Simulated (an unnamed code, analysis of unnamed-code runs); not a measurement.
# AlBO3 (R-3c), Li_i hop between voids (2.8 Å): attempt frequency at charge +1, part 2 of 2

Aim: the prefactor of a hop in AlBO3 (R-3c) (Li_i hop between voids (2.8 Å), charge +1) from the modes of the moving atom at the start and at the top of a path found beforehand. Model: a cell of 80 host atoms with 1 Li put in.

unnamed code; plane-wave PAW DFT, PBEsol; finite-difference force constants of the moving atom alone.

So far. Step 2 (Vibrations of the moving atom at the start point): The three modes are 548, 548 and 863 cm⁻¹: all real, a minimum for this atom with the others held.

### Step 3. Vibrations of the moving atom at the top of the path

The same at the top, where the mode along the path should be imaginary.

The input, qp1.top.modes/input.yaml:

```yaml
crystal:
  lattice:
    - [4.47530425, 2.58381811, 9.15826506]
    - [-4.47530425, 2.58381811, 9.15826506]
    - [0.0, -5.16763623, 9.15826506]
  atoms:
    - { symbol: Al, position: [0.00095636, 0.00526667, -0.00401444] }
    - { symbol: Al, position: [0.24761375, 0.21548783, 0.26503899] }
[... 1 atom line left out ...]
    - { symbol: B, position: [0.37947586, 0.37179504, 0.37034617] }
    - { symbol: O, position: [0.10607588, 0.48772518, 0.27894591] }
    - { symbol: O, position: [0.47871625, 0.26269008, 0.12798752] }
    - { symbol: O, position: [0.22539641, 0.37064662, 0.03762221] }
[... 6 atom lines left out ...]
    - { symbol: B, position: [0.37761244, 0.37082604, 0.87801315] }
[... 8 atom lines left out ...]
    - { symbol: B, position: [0.10243674, 0.64752544, 0.12460016] }
[... 4 atom lines left out ...]
    - { symbol: O, position: [0.3801339, 0.52382444, 0.21003105] }
[... 11 atom lines left out ...]
    - { symbol: O, position: [0.26063531, 0.64694748, 0.96910639] }
[... 2 atom lines left out ...]
    - { symbol: B, position: [0.63255638, 0.1140277, 0.12640354] }
[... 17 atom lines left out ...]
    - { symbol: Al, position: [0.5359027, 0.50690241, -0.01752267] }
[... 19 atom lines left out ...]
    - { symbol: Li, position: [0.30920258, 0.44372312, 0.12140148] }
  symmetry: { detect: false }
total_charge: 1
basis:
  ecutwfc: 420
  xc_grid: 2
hamiltonian:
  xc: pbesol
kpoints:
  mp_grid: { grid: [1, 1, 1], shift: [0.25, 0.25, 0.25] }
scf:
  occupations: { method: fixed }
  max_iter: 100
phonons:
  supercell: [1, 1, 1]
  displaced_sites: [80]
  amplitude: 0.02
```

The run is started by

```bash
> dft run input.yaml --threads 4 --pin off --max-ram 14131MiB --backend cpu --events-out ev --progress --plain --runs-dir out
```

Numbers of over 12 decimals in the logs are rounded to 6 here.

The log of the run:

```text
[...]
Crystal: 81 atoms, lattice volume = 635.403 Å³
Basis set: ecut = 420 eV, 12439 PW (Γ), exchange–correlation on 144×144×144 points (8 copies of the dense FFT grid, shifted against one another)
Bands: 274, of which v1, the nominal top of the filled ones, is band 193 counted from 1 (192 counted from 0)
Symmetry: 1 space group operations
k-points: 1
[...]
SCF iter   1: F=—  HF=-38065.968709 eV  |F-HF|=—  |Δ(HF+E_count)|=         —  Δρ=9.00e-3  dr2=3.72e-1  ethr=1.77e-3  ⟨swp⟩=5.0  Hψ=958  notcnv=0  defer=79
[...]
SCF iter   9: F=-38065.861850 eV  HF=-38065.861850 eV  |F-HF|=5.09e-11  |Δ(HF+E_count)|=  3.20e-10  Δρ=3.92e-7  dr2=7.42e-10  ethr=1.00e-12  ⟨swp⟩=21.0  Hψ=2264  notcnv=0
SCF 1 converged in 9 iterations: F = -38065.861850 eV  dr2 = 7.42e-10
[...]
SCF iter   9: F=-38065.854672 eV  HF=-38065.854672 eV  |F-HF|=0.00e0  |Δ(HF+E_count)|=  5.09e-11  Δρ=4.95e-8  dr2=9.81e-12  ethr=1.00e-12  ⟨swp⟩=4.0  Hψ=759  notcnv=0
SCF 2 converged in 9 iterations: F = -38065.854672 eV  dr2 = 9.81e-12
[...]
SCF iter   6: F=-38065.855285 eV  HF=-38065.855285 eV  |F-HF|=2.18e-11  |Δ(HF+E_count)|=  1.75e-10  Δρ=9.78e-8  dr2=3.11e-11  ethr=1.00e-12  ⟨swp⟩=3.0  Hψ=848  notcnv=0
SCF 3 converged in 6 iterations: F = -38065.855285 eV  dr2 = 3.11e-11
[...]
SCF iter   9: F=-38065.857544 eV  HF=-38065.857544 eV  |F-HF|=0.00e0  |Δ(HF+E_count)|=  4.37e-11  Δρ=4.39e-8  dr2=8.18e-12  ethr=1.00e-12  ⟨swp⟩=4.0  Hψ=793  notcnv=0
SCF 4 converged in 9 iterations: F = -38065.857544 eV  dr2 = 8.18e-12
[...]
SCF iter   6: F=-38065.859036 eV  HF=-38065.859036 eV  |F-HF|=2.91e-11  |Δ(HF+E_count)|=  7.28e-11  Δρ=7.60e-8  dr2=1.98e-11  ethr=1.00e-12  ⟨swp⟩=3.0  Hψ=812  notcnv=0
SCF 5 converged in 6 iterations: F = -38065.859036 eV  dr2 = 1.98e-11
[...]
SCF iter   8: F=-38065.861704 eV  HF=-38065.861704 eV  |F-HF|=2.18e-11  |Δ(HF+E_count)|=  1.53e-10  Δρ=8.21e-8  dr2=3.25e-11  ethr=1.00e-12  ⟨swp⟩=4.0  Hψ=733  notcnv=0
SCF 6 converged in 8 iterations: F = -38065.861704 eV  dr2 = 3.25e-11
[...]
SCF iter   6: F=-38065.862172 eV  HF=-38065.862172 eV  |F-HF|=2.18e-11  |Δ(HF+E_count)|=  2.91e-11  Δρ=9.51e-8  dr2=4.66e-11  ethr=1.00e-12  ⟨swp⟩=4.0  Hψ=800  notcnv=0
SCF 7 converged in 6 iterations: F = -38065.862172 eV  dr2 = 4.66e-11
SCF converged after 9 iterations
Free energy (F): -38065.861850 eV
[...]
Internal energy: -38065.861850 eV  (E = F + TS)
E sigma→0 (E₀):  -38065.861850 eV
Fermi energy:    7.243768 eV
[...]
--- Forces (eV/Å), atoms counted from 1 ---
  atom   1  Al     0.00057832    -0.00148636     0.00682415
  atom   2  Al    -0.00400159    -0.00288539    -0.01045844
  [... 2 atoms left out ...]
  atom   5  O     -0.00006331     0.00918278    -0.00043387
  atom   6  O     -0.00338989     0.03426817     0.02853848
  atom   7  O      0.00018755    -0.00229959     0.00582688
  [... 15 atoms left out ...]
  atom  23  B     -0.00790157    -0.01796058    -0.00115747
  [... 4 atoms left out ...]
  atom  28  O     -0.00377938    -0.00147033     0.00771155
  [... 11 atoms left out ...]
  atom  40  O      0.02851949     0.03069997     0.00763372
  [... 2 atoms left out ...]
  atom  43  B     -0.00636327     0.00229828    -0.00469419
  [... 17 atoms left out ...]
  atom  61  Al    -0.01760052    -0.01058904    -0.03092980
  [... 19 atoms left out ...]
  atom  81  Li    -0.01306113    -0.03736895    -0.01162437
  max |Σ_I F_I| component: 4.31e-6 eV/Å
--- Band table (eV) ---
[...]
transpose residual: 1.3e-3 eV/Å²
[...]
frequencies among the named sites at Γ of the cell (cm⁻¹): -315.03 880.78 1162.20
  unstable modes among the named sites: 1
  frequencies as built, with no sum rule (cm⁻¹): -315.03 880.78 1162.20
  zero-point energy: 0.126649 eV/cell   skipped modes (ω ≤ 0): 1, of them read as no rigid motion or as one in doubt: 1 (1.000e0 modes/cell left out, lowest -315.03 cm⁻¹)
[...]
```

Run time: 58 s. Hardware: 4 threads of Arm Neoverse V2, shared host; peak memory 1.3 GiB.

Numbers from this step:

| Quantity | Value |
| --- | --- |
| free energy | -38065.8619 eV |
| frequencies of moving atom | -315.0, 880.8, 1162 cm⁻¹ (negative: imaginary) |

The three modes are 315i, 881 and 1162 cm⁻¹: one imaginary, a saddle of first order for this atom with the others held.

### Step 4. Attempt frequency and hop rate

Analysis of the runs above: harmonic transition-state theory from the moving atom's modes alone (Vineyard), PBEsol.

It gives:

| Item | Value |
| --- | --- |
| attempt frequency | 7.590 THz |

Table of hop rate by temperature:

```csv
temperature (K),hop rate (1/s)
200,1.8e-33
300,2.9e-18
400,1.2e-10
600,0.00473
800,29.9
1000,5716
```

### Step 5. What came out

| Property | Result |
| --- | --- |
| attempt frequency (attempt frequency and hop rate) | 7.59 THz |

The attempt frequency, the product of the three frequencies at the start over that of the two real ones at the top (Vineyard), is 7.6 THz. With the barrier of 1.81 eV it gives 4.7e-03 hops a second at 600 K along this one path; equivalent neighbouring sites multiply that. The host's atoms were held, though they move along the path too, so the prefactor is rough. Limits: one k-point off the zone centre stands for the whole zone; periodic copies of the defect are only 9.0 Å apart.

[Logs are printed without paths, hosts, clocks, repeated set-up lines and the standing remarks that a program may print on its own settings, such as how far it seeks lower states.]

[Hosts, paths, dates, database ids (printed as entryN), source tags and the programs' standing remarks are cut or masked in the printed files.]
